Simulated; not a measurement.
**The vacancy V_Zn in ZnS (F-43m) at charge −2**

One charge state (−2) of a vacancy in ZnS (F-43m), run in a cell of 72 host atoms with 1 Zn taken out.

Main program and level: unnamed code; plane-wave PAW DFT, PBEsol; relaxation of all atoms of a supercell at fixed charge in a uniform background; PAW set soft_1.

### 1. Starting point

The cell holds 71 atoms: 35 Zn and 36 S. Cell: a = 11.363 Å, b = 11.363 Å, c = 15.150 Å, α = 60.0°, β = 60.0°, γ = 60.0°. It derives from ZnS (space group F-43m). Nearest the centre at fractional (0.333, 0.667, 0.500): S36 at 2.32 Å, S14 at 2.32 Å, S12 at 2.32 Å, S20 at 2.32 Å, Zn21 at 3.79 Å, Zn29 at 3.79 Å, Zn5 at 3.79 Å, Zn23 at 3.79 Å. The cell carries charge −2.

Coordinates:

```xyz
71
Lattice="0.0000 8.0345 8.0345 8.0345 0.0000 8.0345 10.7127 10.7127 0.0000" Properties=species:S:1:pos:R:3 pbc="T T T"
Zn    0.0000    0.0000    0.0000
S     4.0173    4.0173    4.0173
Zn    2.6782    2.6782    0.0000
S     6.6954    6.6954    4.0173
Zn    5.3564    5.3564    0.0000
S     9.3736    9.3736    4.0173
Zn    8.0345    8.0345    0.0000
S    12.0518   12.0518    4.0173
Zn    2.6781    0.0000    2.6781
S     6.6954    4.0173    6.6954
Zn    5.3563    2.6782    2.6781
S     9.3736    6.6954    6.6954
Zn    8.0345    5.3564    2.6781
S    12.0518    9.3736    6.6954
Zn   10.7127    8.0345    2.6781
S    14.7299   12.0518    6.6954
Zn    5.3564    0.0000    5.3564
S     9.3736    4.0173    9.3736
Zn    8.0346    2.6782    5.3564
S    12.0518    6.6954    9.3736
Zn   10.7127    5.3564    5.3564
S    14.7300    9.3736    9.3736
Zn   13.3909    8.0345    5.3564
S    17.4082   12.0518    9.3736
Zn    0.0000    2.6781    2.6781
S     4.0173    6.6954    6.6954
Zn    2.6782    5.3563    2.6781
S     6.6954    9.3736    6.6954
Zn    5.3564    8.0345    2.6781
S     9.3736   12.0518    6.6954
Zn    8.0345   10.7127    2.6781
S    12.0518   14.7299    6.6954
Zn    2.6781    2.6781    5.3563
S     6.6954    6.6954    9.3736
Zn    5.3563    5.3563    5.3563
S     9.3736    9.3736    9.3736
Zn    8.0345    8.0345    5.3563
S    12.0518   12.0518    9.3736
Zn   10.7127   10.7127    5.3563
S    14.7299   14.7299    9.3736
Zn    5.3564    2.6781    8.0345
S     9.3736    6.6954   12.0518
Zn    8.0346    5.3563    8.0345
S    12.0518    9.3736   12.0518
S    14.7300   12.0518   12.0518
Zn   13.3909   10.7127    8.0345
S    17.4082   14.7299   12.0518
Zn    0.0000    5.3564    5.3564
S     4.0173    9.3736    9.3736
Zn    2.6782    8.0346    5.3564
S     6.6954   12.0518    9.3736
Zn    5.3564   10.7127    5.3564
S     9.3736   14.7300    9.3736
Zn    8.0345   13.3909    5.3564
S    12.0518   17.4082    9.3736
Zn    2.6781    5.3564    8.0345
S     6.6954    9.3736   12.0518
Zn    5.3563    8.0346    8.0345
S     9.3736   12.0518   12.0518
Zn    8.0345   10.7127    8.0345
S    12.0518   14.7300   12.0518
Zn   10.7127   13.3909    8.0345
S    14.7299   17.4082   12.0518
Zn    5.3564    5.3564   10.7128
S     9.3736    9.3736   14.7300
Zn    8.0346    8.0346   10.7128
S    12.0518   12.0518   14.7300
Zn   10.7127   10.7127   10.7128
S    14.7300   14.7300   14.7300
Zn   13.3909   13.3909   10.7128
S    17.4082   17.4082   14.7300
```

Known beforehand: the electronic dielectric constant, 6.08, and the static one, 8.98, computed on the host (DFPT, PBEsol).

The cell's shortest repeat is 11.4 Å.

### 2. Relaxing the atoms, PBEsol

Random displacements of about 0.04 Å break the site symmetry at the start, so that the relaxation can reach a distorted minimum if there is one. Forces are taken at one point at (¼, ¼, ¼). The cell holds 2 electrons more than the neutral one, with a uniform background that keeps it neutral on the whole.

qm2.relax/input.yaml reads:

```yaml
crystal:
  lattice:
    - [0.0, 2.67817585, 2.67817585]
    - [2.67817585, 0.0, 2.67817585]
    - [2.67817585, 2.67817585, 0.0]
  atoms:
    - { symbol: Zn, position: [0.0, 0.0, 0.0] }
    - { symbol: S, position: [0.75, 0.75, 0.75] }
  supercell: [3, 3, 4]
  defects: [{ vacancy: 44 }]
total_charge: -2
basis:
  ecutwfc: 420
  xc_grid: 2
hamiltonian:
  xc: pbesol
  pseudopotentials: { kind: paw, paw: { folder: soft_1 }, xc_functional: pbe }
kpoints:
  mp_grid: { grid: [1, 1, 1], shift: [0.25, 0.25, 0.25] }
scf:
  occupations: { method: fixed }
  max_iter: 80
output:
  forces: true
  charged_corrections:
    epsilon: 6.08
    static_epsilon: 8.98
    defect_position: [0.333333, 0.666667, 0.5]
relax:
  f_tol: 0.015
  max_steps: 60
  random_displacement: { amplitude: 0.04, seed: 4177 }
checkpoint:
  write: "../qm2.relax.run"
  compress: false
  write_wavefunctions: true
  write_every: 100000
```

Launch:

```console
$ dft run input.yaml --threads 32 --pin off --max-ram 84787MiB --backend cuda --events-out ev --progress --plain --runs-dir out --max-vram 78GiB
```

Numbers of over 12 decimals in the logs are rounded to 6 here.

What it wrote:

```text
[... repeated set-up lines and file paths are left out, and long positions are rounded to six places ...]
Engine: dft, aarch64-unknown-linux-gnu
Pseudopotentials: kind: paw
Pseudopotential: Zn, paw, valence charge 12, recommended cutoff 420 eV (normal), soft_1/Zn.paw
Pseudopotential: S, paw, valence charge 6, recommended cutoff 420 eV (normal), soft_1/S.paw
Functional definition: PBEsol
  exchange = pbesol_x
  correlation = pbesol_c
[...]
Crystal: 71 atoms, lattice volume = 1383.088 Å³
Basis set: ecut = 420 eV, 26995 PW (Γ), exchange–correlation on 160×160×216 points (8 copies of the dense FFT grid, shifted against one another)
Bands: 390, of which v1, the nominal top of the filled ones, is band 319 counted from 1 (318 counted from 0)
Symmetry: 1 space group operations
k-points: 1
Non-local potential: Zn, projectors of the file, l = 0: 2, l = 1: 2, l = 2: 3, l = 3: 1
Non-local potential: S, projectors of the file, l = 0: 2, l = 1: 2, l = 2: 1
PAW form: soft (Blöchl's): semilocal exchange-correlation on the pseudo side does not see the compensation charge
PAW frozen core: Zn, regenerated for the run's functional, and the local potential with it (the file was generated under x = pbe(κ = 0.804, μ = 0.219515), c = pbe(β = 0.066725))
PAW frozen core: S, regenerated for the run's functional, and the local potential with it (the file was generated under x = pbe(κ = 0.804, μ = 0.219515), c = pbe(β = 0.066725))
PAW one-centre angular grid: Zn, 590 points (default); XC on 64 Gauss nodes
PAW one-centre angular grid: S, 110 points (default); XC on 64 Gauss nodes
Initial density: superposition of atomic densities (chi_scale 0.1, normalization cell, long waves kept (reshape's long-wave potential 0.18 eV rms))
Initial wavefunctions: pseudopotential atomic-orbital guess
[...]
Functional: x = pbesol(κ = 0.804, μ = 0.123457), c = pbesol(β = 0.046)
SCF iter   1: F=—  HF=-146731.069865 eV  |Δ(HF+E_count)|=         —  Δρ=3.02e-2  dr2=9.67e0  Hψ=1512
preconditioner: auto → Resta (q_TF=auto, 2.398 Å⁻¹)  ε∞=6.4  [insulator: Δε(μ)=2.536 eV  Ē_g=10.903 eV  n_scr=334 (ndim 8)  ℏωp=25.2 eV  f_vac=0.002  ε∞_Penn≈6.4]
SCF iter   2: F=—  HF=-146729.241327 eV  |Δ(HF+E_count)|=    1.83e0  Δρ=1.64e-2  dr2=2.96e0  Hψ=428
[...]
SCF iter   9: F=-146728.662713 eV  HF=-146728.662713 eV  |Δ(HF+E_count)|=   1.82e-6  Δρ=1.12e-5  dr2=2.24e-6  Hψ=1476
SCF 1 converged in 9 iterations: F = -146728.662713 eV  dr2 = 2.24e-6
  greatest PAW one-centre occupation: 0.985 electrons in one spin orbital (limit 2), on the Zn atom at site 67 (counted from 0), in its partial waves of l = 2
relax step   1: F+E_penalty+E_count = -146728.66271301 eV  Δ(F+E_penalty+E_count) = +0.000e0 eV  max|allowed force component| = 7.478e-1 eV/Å  Δτ_max = 0.0000 Å  (9 SCF iters, dr2 threshold 5.63e-6 eV, accepted)
[... the SCF cycles and remarks between the steps are left out from here to the last step ...]
relax step   2: F+E_penalty+E_count = -146729.41369318 eV  Δ(F+E_penalty+E_count) = -7.510e-1 eV  max|allowed force component| = 4.053e-1 eV/Å  Δτ_max = 0.1305 Å  (6 SCF iters, dr2 threshold 3.49e-5 eV, accepted)
relax step   3: F+E_penalty+E_count = -146729.62880553 eV  Δ(F+E_penalty+E_count) = -2.151e-1 eV  max|allowed force component| = 5.885e-2 eV/Å  Δτ_max = 0.0685 Å  (7 SCF iters, dr2 threshold 1.03e-5 eV, accepted)
relax step   4: F+E_penalty+E_count = -146729.63135304 eV  Δ(F+E_penalty+E_count) = -2.548e-3 eV  max|allowed force component| = 4.543e-2 eV/Å  Δτ_max = 0.0436 Å  (8 SCF iters, accepted)
[...]
SCF iter   1: F=—  HF=-146729.633397 eV  |Δ(HF+E_count)|=         —  Δρ=3.75e-4  dr2=1.32e-3  Hψ=1002
[...]
SCF iter   2: F=—  HF=-146729.633204 eV  |Δ(HF+E_count)|=   1.93e-4  Δρ=2.07e-4  dr2=4.22e-4  Hψ=710
SCF iter   3: F=—  HF=-146729.633160 eV  |Δ(HF+E_count)|=   4.40e-5  Δρ=8.45e-5  dr2=7.37e-5  Hψ=612
SCF iter   4: F=—  HF=-146729.634100 eV  |Δ(HF+E_count)|=   9.40e-4  Δρ=2.89e-5  dr2=1.80e-5  Hψ=608
SCF iter   5: F=—  HF=-146729.634096 eV  |Δ(HF+E_count)|=   4.13e-6  Δρ=7.92e-6  dr2=2.22e-6  Hψ=612
SCF iter   6: F=—  HF=-146729.634096 eV  |Δ(HF+E_count)|=   1.56e-7  Δρ=3.17e-6  dr2=2.30e-7  Hψ=615
SCF iter   7: F=—  HF=-146729.634096 eV  |Δ(HF+E_count)|=   9.61e-8  Δρ=3.95e-6  dr2=1.15e-7  Hψ=1599
SCF iter   8: F=-146729.634096 eV  HF=-146729.634096 eV  |Δ(HF+E_count)|=   5.75e-8  Δρ=7.08e-7  dr2=8.51e-9  Hψ=1310
SCF 5 converged in 8 iterations: F = -146729.634096 eV  dr2 = 8.51e-9
relax step   5: F+E_penalty+E_count = -146729.63409576 eV  Δ(F+E_penalty+E_count) = -2.743e-3 eV  max|allowed force component| = 2.770e-3 eV/Å  Δτ_max = 0.0172 Å  (8 SCF iters, accepted)
[...]
NSCF: frozen V_eff on 1 k-points
the band table was solved once a step of the walk had ended and its energy, with any forces and stress, was formed, with the checks that follow a solve (2201 applications of the Hamiltonian). They found nothing against the state; [...]
SCF converged after 8 iterations
Free energy (F): -146729.634096 eV
Harris-Foulkes:  -146729.634096 eV  (|F-HF|=1.16e-9)
Internal energy: -146729.634096 eV  (E = F + TS)
E sigma→0 (E₀):  -146729.634096 eV
Fermi energy:    6.058402 eV
--- Per-component energies (eV) ---
  E_band       = 153.940908
  E_kinetic    = 9014.015589
  E_local      = -79774.584922  (includes V_loc(G=0)·N_el)
  E_nonlocal   = 29993.033449
  E_hartree    = 30382.099107
  E_xc         = -5915.597970
  E_vxc        = -4803.839817  (∫ρ·V_xc dr)
  E_paw        = -86424.906044  (= ΣΔE_a)
  E_vpaw       = -15038.881946  (= ΣTr[D̂ρ^β])
  E_aug_tail   = -0.009032  (compensation charges beyond the density's cutoff)
  E_ewald      = -44033.821905
  E_core_change = 30.137632  (= ΣΔE_core)
  E_smearing   = -0.000000  (= −TS)
  E_closure    = 0.000000  (closes the sum)
  E_deformation_potential = -23.947626  (in the stress; not in F)
  Σ components = -146729.634096   (vs F -146729.634096, Δ=0.00e0)
--- Forces (eV/Å), atoms counted from 1 ---
  atom   1  Zn    -0.00110211     0.00048176     0.00068331
  atom   2  S      0.00133309    -0.00157744    -0.00066671
  [... 2 atoms left out ...]
  atom   5  Zn     0.00035165    -0.00071879    -0.00008209
  [... 1 atom left out ...]
  [... 65 more lines of this table ...]
  max |Σ_I F_I| component: 6.91e-6 eV/Å
--- Charged-cell corrections in eV (Makov–Payne, q = -2.000 e, ε = 8.980) ---
  F (periodic)     = -146729.634096  (uncorrected; the corrections below are reported, never added to it)
  E_corr1          = +0.818141  (monopole, q²α_M/2εL)
  F Makov-Payne    = -146728.815955  (F + E_corr1; no measured alignment; for a localised charge, not one spread in a band: unchecked)
  no potential alignment in this run, which stands beside a crystal: run the host's input off dft write-host-input, and read the two finished runs by dft place-levels (neither reads a slab, a wire or a sheet, whose cell leaves a vacuum)
--- Band table (eV) ---
  k-point 0: bands = ["-7.4536", "-7.0967", "-7.0184", "-6.9671", "-6.9126", "-6.9071", "-6.7818", "-6.7634", "-6.7109", "-6.6871", [... rest cut ...]
--- Relaxed structure (5 steps of the walk, 5 accepted, 0 SCFs on fresh bases) ---
  F+E_penalty+E_count = -146729.63409576 eV   max|allowed force component| = 2.770e-3 eV/Å
  atoms:
    - { symbol: Zn, position: [0.000249, -0.000201, 0.000357] }
    - { symbol: S, position: [0.251270, 0.250305, 0.186620] }
    [... 2 atoms left out ...]
    - { symbol: Zn, position: [0.010095, -0.001837, 0.496868] }
    [... 1 atom left out ...]
  [... 65 more lines of this table ...]
```

It took 7.2 s on 1 × NVIDIA GB200 with 32 threads of Arm Neoverse V2, shared host; peak memory 1.5 GiB.

Step by step:

| step | energy less that of the first step (eV) | largest force component (eV/Å) |
| --- | --- | --- |
| 1 | 0.0000 | 0.7478 |
| 2 | -0.7510 | 0.4053 |
| 3 | -0.9661 | 0.0588 |
| 4 | -0.9686 | 0.0454 |
| 5 | -0.9714 | 0.0028 |

The atoms that moved most (Å, from the sites as typed, ahead of the random displacement, the mean shift of all atoms taken out):

| atom | dx | dy | dz | length |
| --- | --- | --- | --- | --- |
| S12 | 0.078 | 0.078 | 0.077 | 0.134 |
| Zn43 | 0.066 | 0.066 | -0.070 | 0.117 |
| S14 | -0.065 | -0.066 | 0.065 | 0.113 |
| Zn66 | 0.055 | 0.069 | -0.065 | 0.109 |
| Zn27 | 0.069 | 0.055 | -0.064 | 0.109 |
| Zn21 | -0.066 | 0.059 | 0.061 | 0.107 |
| Zn37 | 0.058 | -0.065 | 0.061 | 0.107 |
| Zn46 | -0.062 | -0.062 | -0.058 | 0.105 |

The largest force component ends at 0.0028 eV/Å, within the tolerance of 0.015 eV/Å. The energy fell by 0.97 eV, counted from the randomly displaced start.

The atoms nearest to the centre after the run:

| atom | distance (Å) |
| --- | --- |
| S12 | 2.180 |
| S14 | 2.204 |
| S20 | 2.223 |
| S36 | 2.225 |
| Zn43 | 3.692 |
| Zn21 | 3.697 |
| Zn37 | 3.699 |
| Zn23 | 3.701 |
| Zn39 | 3.702 |
| Zn46 | 3.702 |
| Zn27 | 3.707 |
| Zn66 | 3.708 |
| Zn29 | 3.717 |
| Zn68 | 3.718 |
| Zn5 | 3.720 |
| Zn60 | 3.724 |

### 3. A series in k-points

qm2.kg/input.yaml reads:

```yaml
crystal:
  checkpoint: "../qm2.relax.run"
  host: checkpoint
total_charge: -2
basis:
  ecutwfc: 420
  xc_grid: 2
hamiltonian:
  xc: pbesol
  pseudopotentials: { kind: paw, paw: { folder: soft_1 }, xc_functional: pbe }
kpoints:
  mp_grid: { grid: [1, 1, 1] }
scf:
  occupations: { method: fixed }
  max_iter: 80
output:
  forces: true
  charged_corrections:
    epsilon: 6.08
    static_epsilon: 8.98
    defect_position: [0.333333, 0.666667, 0.5]
  eigenvalues: true
checkpoint:
  read: "../qm2.relax.run"
  write: "../qm2.kg.run"
  compress: false
  write_wavefunctions: false
  write_every: 100000
```

Single points on the same structure, on 1 × NVIDIA GB200 with 32 threads of Arm Neoverse V2, shared host:

| setting | threads | energy less the last (eV) | largest force (eV/Å) | SCF cycles | time | peak memory (GiB) |
| --- | --- | --- | --- | --- | --- | --- |
| 1x1x1 Gamma-centred | 32 | 4.7252 | 0.136 | 8 | 2 s | 1.2 |
| 1x1x1 Gamma-centred | 32 | 4.7252 | 0.136 | 8 | 2.2 s | 1.2 |
| 1x1x1 shifted 0.25 0.25 0.25 | 32 | 1.4360 | 0.003 | 2 | 2.2 s | 1.6 |
| 2x2x2 Gamma-centred | 32 | 0.0721 | 0.068 | 7 | 4.2 s | 1.3 |
| 2x2x2 shifted 0.5 0.5 0.5 | 32 | -0.0200 | 0.068 | 7 | 3.6 s | 1.3 |
| 3x3x3 Gamma-centred | 32 | 0.0024 | 0.070 | 7 | 6.4 s | 1.6 |
| 4x4x4 shifted 0.5 0.5 0.5 | 32 | 0.0000 | 0.070 | 7 | 13 s | 2.1 |

### 4. Outcome

```yaml
charge: −2
total_moment: none, the run has no spin polarisation
energy_gained_in_the_first_finished_relaxation_of_this_state_as_set_up: 0.97 eV, from the randomly displaced start
largest_displacement_from_the_ideal_sites: 0.13 Å
atoms_nearest_to_the_centre: S 2.18, S 2.20, S 2.22, S 2.22, Zn 3.69, Zn 3.70, Zn 3.70, Zn 3.70, Zn 3.70, Zn 3.70, Zn 3.71, Zn 3.71, Zn 3.72, Zn 3.72 Å
```

**Reading.** At charge −2 the cell relaxes by 0.97 eV from its start (a figure that depends in part on that start) in its first finished relaxation; after the last one (PBEsol) atoms stand up to 0.13 Å from the ideal sites. The energy fell by 0.971 eV from the randomly displaced start; against the sites as typed, S12 ends farthest off, by 0.13 Å, once the mean shift is taken out. The character of the states at the filling edge was not obtained, because no run with that analysis finished for this charge. Limits: one k-point off the zone centre stands for the whole zone; PBEsol makes the gap too small and tends to spread out bound carriers.

[Logs are printed without paths, hosts, clocks, repeated set-up lines and the standing remarks that a program may print on its own settings, such as how far it seeks lower states.]

[Hosts, paths, dates, database ids (printed as entryN), source tags and the programs' standing remarks are cut or masked in the printed files.]

[A defect's name tells the site on which it was built; relaxed atoms can leave that site.]

[For some hosts the program warned that the k-mesh of the response run may be too coarse for force constants and the static dielectric constant; such warnings are not shown here.]
